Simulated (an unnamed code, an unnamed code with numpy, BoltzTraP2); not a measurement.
# Band extrema and thermoelectric coefficients of CuCl, part 3 of 3

How do electrons and holes move in CuCl? Find the band edges, their curvature and the transport coefficients against doping.

unnamed code; DFT PBEsol, scalar-relativistic, plane waves, PAW.

So far, gap on the ground-state mesh (eV): step 2 (a first look on a coarse mesh) 0.335; step 3 (relaxing the structure) 0.595; step 5 (tighter thresholds) 0.597; step 7 (curvature at the band edges) 0.597.

## Step 8: Boltzmann transport at constant relaxation time

The bands are interpolated by star functions and summed on a fine mesh. With rigid bands and one relaxation time τ, the Seebeck coefficient is free of τ and the conductivities scale with it.

This step: DFT PBEsol, scalar-relativistic, plane waves, PAW (unnamed code with numpy post-processing).

This step gave:

| Quantity | Value |
| --- | --- |
| hole density-of-states mass at 300 K | 3.12 m_e, all valleys |
| electron density-of-states mass at 300 K | 0.22 m_e, all valleys; rough where light |
| gap used | 0.5966 eV |

Rigid bands, constant relaxation time; rows that the mesh does not resolve are left out; y agrees with x. Transport, by row, the first 40 of 47 rows:

| T (K) | doping (cm^-3, + holes) | mu - E_VBM (eV) | S x (uV/K) | S z (uV/K) | sigma/tau x (1/(Ω m s)) | sigma/tau z (1/(Ω m s)) | kappa_e/tau x (W/(m K s)) | kappa_e/tau z (W/(m K s)) | S² sigma/tau x (W/(m K² s)) | S² sigma/tau z (W/(m K² s)) | R_H, B along z (cm³/C) | Lorenz number (1e-8 V²/K²) | conductivity mass (m_e) | minority/majority carriers | mean S with tau ~ 1/DOS (uV/K) |
| --- | --- | --- | --- | --- | --- | --- | --- | --- | --- | --- | --- | --- | --- | --- | --- |
| 300 | -1.00e21 | 1.573 | -11.5 | -10.4 | 5.22e19 | 6.12e19 | 3.81e14 | 4.47e14 | 6.91e9 | 6.58e9 | -0.00624 | 2.43 | 0.51 | 5.20e-28 | -2 |
| 300 | -3.00e20 | 1.125 | -20.8 | -21.9 | 2.04e19 | 2.40e19 | 1.49e14 | 1.75e14 | 8.85e9 | 1.15e10 | -0.0208 | 2.43 | 0.391 | 5.70e-20 | -6.9 |
| 300 | -1.00e20 | 0.8872 | -37.5 | -37.3 | 8.29e18 | 9.61e18 | 5.91e13 | 6.87e13 | 1.17e10 | 1.34e10 | -0.0625 | 2.38 | 0.323 | 1.70e-15 | -17.7 |
| 300 | -3.00e19 | 0.7385 | -72.4 | -71.9 | 2.92e18 | 3.42e18 | 1.97e13 | 2.30e13 | 1.53e10 | 1.77e10 | -0.208 | 2.25 | 0.274 | 1.80e-12 | -36 |
| 300 | -1.00e19 | 0.662 | -127.8 | -127.4 | 1.06e18 | 1.24e18 | 6.63e12 | 7.76e12 | 1.73e10 | 2.02e10 | -0.628 | 2.08 | 0.251 | 1.00e-10 | -83.2 |
| 300 | -3.00e18 | 0.6102 | -210.7 | -210.9 | 3.33e17 | 3.91e17 | 1.95e12 | 2.28e12 | 1.48e10 | 1.74e10 | -2.1 | 1.95 | 0.24 | 2.60e-9 | -160.3 |
| 300 | -1.00e18 | 0.5754 | -298.3 | -298.7 | 1.13e17 | 1.32e17 | 6.41e11 | 7.49e11 | 1.01e10 | 1.18e10 | -6.29 | 1.89 | 0.236 | 3.00e-8 | -245.3 |
| 300 | -1.00e17 | 0.5129 | -493.4 | -493.8 | 1.14e16 | 1.34e16 | 6.36e10 | 7.44e10 | 2.78e9 | 3.26e9 | -62.8 | 1.86 | 0.234 | 3.30e-6 | -439.1 |
| 300 | 1.00e17 | 0.1869 | 838.2 | 862.8 | 1.28e15 | 1.43e15 | 7.51e9 | 9.52e9 | 9.03e8 | 1.06e9 | 109 | 2.05 | 2.12 | 3.40e-6 | 779.9 |
| 300 | 1.00e18 | 0.1273 | 639.9 | 664.5 | 1.28e16 | 1.43e16 | 7.44e10 | 9.44e10 | 5.26e9 | 6.30e9 | 10.9 | 2.03 | 2.12 | 3.40e-8 | 585.5 |
| 300 | 3.00e18 | 0.0988 | 545.4 | 570 | 3.85e16 | 4.28e16 | 2.23e11 | 2.83e11 | 1.15e10 | 1.39e10 | 3.63 | 2.03 | 2.12 | 3.70e-9 | 491.1 |
| 300 | 1.00e19 | 0.0672 | 442.2 | 466.9 | 1.28e17 | 1.43e17 | 7.46e11 | 9.45e11 | 2.51e10 | 3.11e10 | 1.08 | 2.03 | 2.12 | 3.30e-10 | 388.1 |
| 300 | 3.00e19 | 0.0376 | 349.1 | 373.9 | 3.83e17 | 4.30e17 | 2.24e12 | 2.84e12 | 4.66e10 | 6.00e10 | 0.357 | 2.04 | 2.12 | 3.50e-11 | 295.7 |
| 300 | 1.00e20 | 0.0024 | 250.6 | 275.4 | 1.26e18 | 1.45e18 | 7.55e12 | 9.55e12 | 7.89e10 | 1.10e11 | 0.103 | 2.08 | 2.14 | 2.70e-12 | 199.2 |
| 300 | 3.00e20 | -0.037 | 169.9 | 193 | 3.63e18 | 4.47e18 | 2.30e13 | 2.92e13 | 1.05e11 | 1.67e11 | 0.0314 | 2.14 | 2.16 | 2.00e-13 | 122.8 |
| 300 | 1.00e21 | -0.1002 | 102.9 | 113.2 | 1.13e19 | 1.60e19 | 7.53e13 | 1.02e14 | 1.19e11 | 2.06e11 | 0.00855 | 2.19 | 2.19 | 5.10e-15 | 66.9 |
| 600 | -1.00e21 | 1.569 | -23.4 | -21.1 | 5.20e19 | 6.09e19 | 7.56e14 | 8.81e14 | 2.84e10 | 2.72e10 | -0.00625 | 2.42 | 0.513 | 3.00e-14 | -4.1 |
| 600 | -3.00e20 | 1.119 | -41.9 | -43.3 | 2.03e19 | 2.38e19 | 2.88e14 | 3.39e14 | 3.55e10 | 4.46e10 | -0.0209 | 2.37 | 0.394 | 5.90e-10 | -14.9 |
| 600 | -1.00e20 | 0.8768 | -73.9 | -74 | 8.11e18 | 9.42e18 | 1.10e14 | 1.29e14 | 4.43e10 | 5.16e10 | -0.0629 | 2.26 | 0.33 | 1.90e-7 | -36.1 |
| 600 | -3.00e19 | 0.7193 | -133 | -132.3 | 2.78e18 | 3.25e18 | 3.46e13 | 4.04e13 | 4.92e10 | 5.68e10 | -0.21 | 2.07 | 0.288 | 1.40e-5 | -81.7 |
| 600 | -1.00e19 | 0.6278 | -207.9 | -207.2 | 9.86e17 | 1.15e18 | 1.16e13 | 1.35e13 | 4.26e10 | 4.96e10 | -0.632 | 1.96 | 0.271 | 2.40e-4 | -150.2 |
| 600 | -3.00e18 | 0.5521 | -302.3 | -301.8 | 3.05e17 | 3.57e17 | 3.61e12 | 4.24e12 | 2.79e10 | 3.25e10 | -2.1 | 1.98 | 0.263 | 0.0034 | -242.7 |
| 600 | -1.00e18 | 0.4927 | -387.5 | -386.2 | 1.06e17 | 1.24e17 | 1.65e12 | 2.02e12 | 1.59e10 | 1.85e10 | -6.08 | 2.64 | - | 0.031 | -331.5 |
| 600 | -1.00e17 | 0.4162 | -427.7 | -414.5 | 2.65e16 | 3.13e16 | 2.19e12 | 2.92e12 | 4.85e9 | 5.38e9 | -22.7 | 14.4 | - | 0.59 | -453.5 |
| 600 | 1.00e17 | 0.3887 | -332.6 | -302.6 | 1.74e16 | 2.09e16 | 3.08e12 | 4.09e12 | 1.93e9 | 1.91e9 | -30.3 | 30.6 | - | 0.59 | -496 |
| 600 | 1.00e18 | 0.3138 | 421.9 | 468.2 | 1.54e16 | 1.99e16 | 3.46e12 | 4.29e12 | 2.73e9 | 4.37e9 | -4.15 | 36.9 | - | 0.033 | -550.9 |
| 600 | 3.00e18 | 0.2584 | 604.6 | 628.2 | 3.58e16 | 4.76e16 | 1.82e12 | 2.26e12 | 1.31e10 | 1.88e10 | 2.28 | 8.24 | 2.13 | 0.0038 | -274.2 |
| 600 | 1.00e19 | 0.1961 | 544.3 | 563.2 | 1.15e17 | 1.54e17 | 1.77e12 | 2.33e12 | 3.42e10 | 4.89e10 | 0.903 | 2.54 | 2.2 | 3.50e-4 | 293.9 |
| 600 | 3.00e19 | 0.1386 | 454.1 | 472.4 | 3.44e17 | 4.62e17 | 4.15e12 | 5.58e12 | 7.10e10 | 1.03e11 | 0.307 | 2.01 | 2.2 | 3.80e-5 | 371.1 |
| 600 | 1.00e20 | 0.0739 | 352.7 | 370.2 | 1.14e18 | 1.54e18 | 1.34e13 | 1.81e13 | 1.42e11 | 2.11e11 | 0.0914 | 1.95 | 2.21 | 3.30e-6 | 292.6 |
| 600 | 3.00e20 | 0.0102 | 263.1 | 278.6 | 3.38e18 | 4.67e18 | 3.98e13 | 5.46e13 | 2.34e11 | 3.62e11 | 0.0297 | 1.96 | 2.22 | 3.20e-7 | 207.1 |
| 600 | 1.00e21 | -0.0741 | 173.7 | 183.7 | 1.09e19 | 1.58e19 | 1.31e14 | 1.87e14 | 3.28e11 | 5.33e11 | 0.00853 | 1.99 | 2.25 | 1.90e-8 | 123.9 |
| 900 | -3.00e20 | 1.109 | -62.5 | -63.9 | 2.00e19 | 2.36e19 | 4.14e14 | 4.86e14 | 7.80e10 | 9.62e10 | -0.021 | 2.3 | 0.399 | 1.90e-6 | -23.9 |
| 900 | -1.00e20 | 0.859 | -107.1 | -107.6 | 7.88e18 | 9.17e18 | 1.53e14 | 1.80e14 | 9.03e10 | 1.06e11 | -0.0633 | 2.16 | 0.339 | 1.40e-4 | -57.3 |
| 900 | -3.00e19 | 0.6874 | -179.1 | -178.7 | 2.64e18 | 3.08e18 | 4.92e13 | 5.82e13 | 8.49e10 | 9.86e10 | -0.211 | 2.08 | 0.304 | 0.0043 | -120.5 |
| 900 | -1.00e19 | 0.5794 | -252.3 | -250.4 | 9.69e17 | 1.13e18 | 2.30e13 | 2.88e13 | 6.17e10 | 7.11e10 | -0.598 | 2.7 | - | 0.049 | -195.6 |
| 900 | -3.00e18 | 0.5028 | -291 | -281.7 | 4.23e17 | 4.99e17 | 2.30e13 | 3.15e13 | 3.59e10 | 3.96e10 | -1.34 | 6.4 | - | 0.32 | -265.5 |
| 900 | -1.00e18 | 0.4726 | -281.5 | -263.7 | 3.07e17 | 3.64e17 | 2.75e13 | 3.83e13 | 2.43e10 | 2.53e10 | -1.78 | 10.6 | - | 0.67 | -295.2 |
| 900 | -1.00e17 | 0.4584 | -265.9 | -242.3 | 2.66e17 | 3.18e17 | 3.05e13 | 4.26e13 | 1.88e10 | 1.87e10 | -1.98 | 13.5 | - | 0.96 | -309.3 |
| 900 | 1.00e17 | 0.4552 | -261.1 | -236.1 | 2.58e17 | 3.09e17 | 3.12e13 | 4.36e13 | 1.76e10 | 1.72e10 | -2.03 | 14.3 | - | 0.96 | -312.4 |

Mean of the diagonal. The Seebeck coefficient by p-type doping:

| p-type doping (cm^-3) | 300 K (μV/K) | 600 K (μV/K) | 900 K (μV/K) |
| --- | --- | --- | --- |
| 1.0e17 | 846 | -323 | -253 |
| 1.0e18 | 648 | 437 | -223 |
| 3.0e18 | 554 | 612 | -122 |
| 1.0e19 | 450 | 551 | 250 |
| 3.0e19 | 357 | 460 | 456 |
| 1.0e20 | 259 | 358 | 410 |
| 3.0e20 | 178 | 268 | 322 |
| 1.0e21 | 106 | 177 | 226 |

The density of states has structure finer than the step of the table below, so its rows give means over 0.1 eV, whole bins alone (the curve runs from -1.5 to 2.08 eV). Peaks (eV: height): -1.30: 14.8, -1.16: 11.7, -0.92: 10.7.

The density of states by energy, zero at the valence-band maximum; means over each step:

| energy (eV) | density of states (states/eV/cell) |
| --- | --- |
| -1.4 | 5.36 |
| -1.3 | 11.9 |
| -1.2 | 10.8 |
| -1.1 | 9.87 |
| -1.0 | 8.44 |
| -0.9 | 10.1 |
| -0.8 | 10.0 |
| -0.7 | 8.84 |
| -0.6 | 7.24 |
| -0.5 | 4.79 |
| -0.4 | 3.62 |
| -0.3 | 2.62 |
| -0.2 | 1.89 |
| -0.1 | 1.11 |
| 0.0 | 0.206 |
| 0.1 | 0 |
| 0.2 | 0 |
| 0.3 | 0 |
| 0.4 | 0 |
| 0.5 | 0 |
| 0.6 | 0.00430 |
| 0.7 | 0.0189 |
| 0.8 | 0.0333 |
| 0.9 | 0.0465 |
| 1.0 | 0.0616 |
| 1.1 | 0.0758 |
| 1.2 | 0.0924 |
| 1.3 | 0.105 |
| 1.4 | 0.124 |
| 1.5 | 0.140 |
| 1.6 | 0.163 |
| 1.7 | 0.183 |
| 1.8 | 0.206 |
| 1.9 | 0.228 |
| 2.0 | 0.253 |

The hot, lightly doped rows show conduction by both carriers. Its onset is set by the gap, which a semilocal level does not get right.

Settings: bands on 18×18×10 points, 1428 star functions (5 a point), sums on 108×108×55; no shift of the gap.

The thermal density-of-states mass of electrons, 0.22 mₑ, agrees with 0.21 mₑ from the curvature and the valley count.

## Step 9: The same bands in BoltzTraP2

BoltzTraP2 reads the same dense bands, as an independent check.

This step: DFT PBEsol, scalar-relativistic, plane waves, PAW; rigid bands, constant relaxation time (BoltzTraP2 26.3.1).

Started as:

```sh
$ btp2 -vv -n 2 interpolate -m 10 -e -0.1 -E 0.1 boltztrap.boltztrap
$ btp2 -vv -n 2 integrate interpolation.bt2 300:801:250
```

Numbers of over 12 decimals in the logs are rounded to 6 here.

What it wrote:

```text
[... loader messages cut ...]
INFO    │ successfully loaded a VASP calculation
INFO    │ Fermi energy: 0.311075
INFO    │ Number of independent second-order linear response tensors: 2
INFO    │ Nvalence (before BANDANA) = 52.0
INFO    │ BANDANA output
INFO    │ 16 0.223691 0.237114 True
INFO    │ 17 0.226912 0.237114 True
INFO    │ 18 0.228350 0.240245 True
INFO    │ 19 0.232596 0.242876 True
INFO    │ 20 0.239308 0.262472 True
INFO    │ 21 0.240631 0.278081 True
INFO    │ 22 0.249455 0.286275 True
INFO    │ 23 0.251061 0.297801 True
INFO    │ 24 0.261125 0.300111 True
INFO    │ 25 0.262608 0.300111 True
INFO    │ 26 0.322035 0.471592 True
INFO    │ 27 0.387502 0.484799 True
INFO    │ Nvalence (after BANDANA chops off low and high lying bands) = 20.0
INFO    │ there are 222 irreducible k points in the input
INFO    │ 2220 irreducible k points have been requested
INFO    │ 24 unique rotations
INFO    │ 53280 total k points in the sphere
INFO    │ 2600 irreducible k points have been generated
INFO    │ the interpolation took 0.325 s
INFO    │ about to save the results to <dir>
INFO    │ saving the results took 0.138 s
INFO    │ successfully loaded a BT2 calculation
INFO    │ Fermi energy: 0.311075
INFO    │ sucessfully loaded interpolation.bt2
INFO    │ rebuilding the bands took 1.09 s
INFO    │ computing the DOS took 0.482 s
INFO    │ smoothing the DOS took 0.000401 s
INFO    │ Temperatures: [300. 550. 800.]
INFO    │ Fermi level from DFT: 0.311075
INFO    │ Refined Fermi level: 0.311071
INFO    │ Intrinsic chemical potential for each T: [0.31107122 0.31107122 0.3162367 ]
INFO    │ Chemical potentials: [0.24718441 0.24765941 0.2481344  0.2486094  0.24908439 0.24955939
INFO    │  ...
INFO    │ computing the FD moments took 0.0827 s
INFO    │ trace output file: interpolation.trace
INFO    │ conductivity/seebeck output file: interpolation.condtens
INFO    │ Hall coefficient output file: interpolation.halltens
INFO    │ JSON output file: interpolation.btj
```

Run time: 4.4 s. Hardware: 2 threads of Intel Xeon 6975P-C (Granite Rapids), shared host; peak memory 0.62 GiB; 6 s of CPU time.

Resolved: 1.6 or more steps of the interpolation mesh to the thermal or Fermi wavevector, and some 400 points in the thermal shell; interpolated between the rows of .condtens and .halltens to the stated doping; y agrees with x. Transport, by row:

| T (K) | doping (cm^-3, + holes) | mu - E_VBM (eV) | S x (uV/K) | S z (uV/K) | sigma/tau x (1/(Ω m s)) | sigma/tau z (1/(Ω m s)) | kappa_e/tau x (W/(m K s)) | kappa_e/tau z (W/(m K s)) | R_H xyz, B along z (cm³/C) | resolved by the mesh |
| --- | --- | --- | --- | --- | --- | --- | --- | --- | --- | --- |
| 300 | -1.00e21 | 1.573 | -8.8 | -8 | 5.21e19 | 6.19e19 | 3.79e14 | 4.37e14 | -0.00627 | yes |
| 300 | -3.00e20 | 1.126 | -21.1 | -24.8 | 1.99e19 | 2.44e19 | 1.52e14 | 1.72e14 | -0.0214 | yes |
| 300 | -1.00e20 | 0.8862 | -32 | -30.2 | 8.24e18 | 9.84e18 | 6.02e13 | 6.83e13 | -0.063 | no |
| 300 | -3.00e19 | 0.739 | -72.5 | -73.3 | 2.86e18 | 3.15e18 | 2.03e13 | 2.47e13 | -0.212 | no |
| 300 | -1.00e19 | 0.6625 | -124.4 | -123.1 | 1.08e18 | 1.29e18 | 6.57e12 | 7.26e12 | -0.615 | no |
| 300 | -1.00e18 | 0.5772 | -303.4 | -301.1 | 1.15e17 | 1.37e17 | 6.25e11 | 7.32e11 | -6.16 | no |
| 300 | 1.00e18 | 0.1274 | 643 | 662.9 | 1.26e16 | 1.44e16 | 7.25e10 | 9.56e10 | 10.7 | yes |
| 300 | 1.00e19 | 0.0673 | 445.3 | 465.5 | 1.26e17 | 1.44e17 | 7.29e11 | 9.60e11 | 1.06 | yes |
| 300 | 3.00e19 | 0.0377 | 352 | 372.7 | 3.76e17 | 4.34e17 | 2.20e12 | 2.88e12 | 0.351 | yes |
| 300 | 1.00e20 | 0.0023 | 253 | 274.8 | 1.24e18 | 1.46e18 | 7.44e12 | 9.64e12 | 0.102 | yes |
| 300 | 3.00e20 | -0.0372 | 171.6 | 192.4 | 3.62e18 | 4.52e18 | 2.27e13 | 2.92e13 | 0.0313 | yes |
| 300 | 1.00e21 | -0.1002 | 102.6 | 112.3 | 1.13e19 | 1.61e19 | 7.49e13 | 1.03e14 | 0.00852 | yes |
| 550 | -1.00e21 | 1.57 | -22.2 | -18.8 | 5.19e19 | 6.09e19 | 6.97e14 | 8.10e14 | -0.00627 | yes |
| 550 | -3.00e20 | 1.121 | -38.9 | -39.8 | 2.02e19 | 2.39e19 | 2.66e14 | 3.12e14 | -0.021 | yes |
| 550 | -1.00e20 | 0.8789 | -67.3 | -66.5 | 8.17e18 | 9.55e18 | 1.02e14 | 1.19e14 | -0.0627 | yes |
| 550 | -3.00e19 | 0.724 | -124.7 | -125.6 | 2.81e18 | 3.22e18 | 3.26e13 | 3.84e13 | -0.21 | no |
| 550 | -1.00e19 | 0.6356 | -196.3 | -194.4 | 1.00e18 | 1.17e18 | 1.09e13 | 1.28e13 | -0.626 | yes |
| 550 | -1.00e18 | 0.5086 | -381.2 | -378.7 | 1.06e17 | 1.24e17 | 1.20e12 | 1.43e12 | -6.17 | yes |
| 550 | 1.00e18 | 0.2817 | 619.6 | 648.5 | 1.27e16 | 1.66e16 | 1.23e12 | 1.50e12 | 3.85 | yes |
| 550 | 1.00e19 | 0.1726 | 535.2 | 553.2 | 1.16e17 | 1.54e17 | 1.35e12 | 1.82e12 | 0.927 | yes |
| 550 | 3.00e19 | 0.1198 | 442.3 | 460 | 3.47e17 | 4.62e17 | 3.74e12 | 5.07e12 | 0.31 | yes |
| 550 | 1.00e20 | 0.0601 | 340.7 | 357.8 | 1.15e18 | 1.54e18 | 1.24e13 | 1.68e13 | 0.092 | yes |
| 550 | 3.00e20 | 7.00e-4 | 251.6 | 266.8 | 3.41e18 | 4.68e18 | 3.70e13 | 5.08e13 | 0.0299 | yes |
| 550 | 1.00e21 | -0.0797 | 163.7 | 173.3 | 1.10e19 | 1.59e19 | 1.22e14 | 1.75e14 | 0.00854 | yes |
| 800 | -1.00e21 | 1.564 | -31.8 | -28.4 | 5.18e19 | 6.05e19 | 1.00e15 | 1.16e15 | -0.00627 | yes |
| 800 | -3.00e20 | 1.113 | -56.1 | -57 | 2.00e19 | 2.37e19 | 3.74e14 | 4.40e14 | -0.021 | yes |
| 800 | -1.00e20 | 0.8658 | -96 | -96.5 | 7.98e18 | 9.31e18 | 1.39e14 | 1.63e14 | -0.063 | yes |
| 800 | -3.00e19 | 0.6996 | -165.6 | -166.4 | 2.69e18 | 3.12e18 | 4.37e13 | 5.13e13 | -0.21 | no |
| 800 | -1.00e19 | 0.5959 | -243.5 | -242.7 | 9.57e17 | 1.11e18 | 1.64e13 | 1.98e13 | -0.621 | yes |
| 800 | -1.00e18 | 0.4667 | -325.6 | -312.2 | 1.91e17 | 2.25e17 | 1.28e13 | 1.76e13 | -3.02 | no |
| 800 | 1.00e18 | 0.4115 | -214.8 | -172.3 | 1.04e17 | 1.27e17 | 2.01e13 | 2.76e13 | -4.51 | yes |
| 800 | 1.00e19 | 0.2952 | 441.7 | 476.7 | 1.27e17 | 1.76e17 | 1.74e13 | 2.14e13 | 0.0481 | yes |
| 800 | 3.00e19 | 0.2199 | 478.5 | 494.3 | 3.33e17 | 4.70e17 | 1.09e13 | 1.40e13 | 0.254 | yes |
| 800 | 1.00e20 | 0.135 | 393.5 | 405.9 | 1.09e18 | 1.55e18 | 1.81e13 | 2.50e13 | 0.0868 | yes |
| 800 | 3.00e20 | 0.0538 | 303.2 | 314.4 | 3.23e18 | 4.64e18 | 4.93e13 | 6.94e13 | 0.0289 | yes |
| 800 | 1.00e21 | -0.0474 | 208.5 | 216.7 | 1.05e19 | 1.55e19 | 1.61e14 | 2.32e14 | 0.00846 | yes |

Where its mesh resolves the carriers it lies within 3 µV/K of the own sums, in the mean over directions.

## Step 10: Outcome

```yaml
gap: 0.597 eV, direct
valence_band_maximum: Γ
conduction_band_minimum: Γ
electron_masses_m: 0.19, 0.22, 0.22
hole_masses_along_100_from_the_top_branch_down_m: 3.16, 0.328, 3.59
hole_masses_along_001_from_the_top_branch_down_m: 1.99, 1.99, 0.27
seebeck_coefficient_at_300_k_n_type_1e19_cm_minus3_x_y_z: -128, -128, -127 µV/K
seebeck_coefficient_at_300_k_p_type_1e19_cm_minus3_x_y_z: 442, 442, 467 µV/K
```

**Reading.** CuCl has a direct gap of 0.60 eV at this level, from Γ to Γ, with conductivity masses of 0.21 mₑ (from the curvature) for electrons and 2.1 mₑ (thermal average) for holes. The valence top is 2-fold degenerate, so holes have several branches whose masses depend on direction. At 1e20 cm⁻³ and 300 K the power factor over τ is larger for holes, by a factor of 7.3; equal relaxation times are assumed, which favours heavy bands. At low doping and high temperature, carriers excited across this gap cut the Seebeck coefficient and raise the Lorenz number. BoltzTraP2 and the finer own interpolation differ by 1 µV/K in the median over 8 shared points, 3 at most. Between 1e17 and 1e18 cm⁻³ the Seebeck coefficient of holes falls by 198 µV/K, the (k/e) ln 10 = 198 µV/K a decade of a non-degenerate gas. Semilocal functionals usually give gaps that are too small, and light masses that are too light along with them.

[Launcher and loader lines and one remark on files are left out of these logs.]

[Logs are printed without paths, hosts, clocks, repeated set-up lines and the standing remarks that a program may print on its own settings, such as how far it seeks lower states.]

[Hosts, paths, dates, database ids (printed as entryN), source tags and the programs' standing remarks are cut or masked in the printed files.]
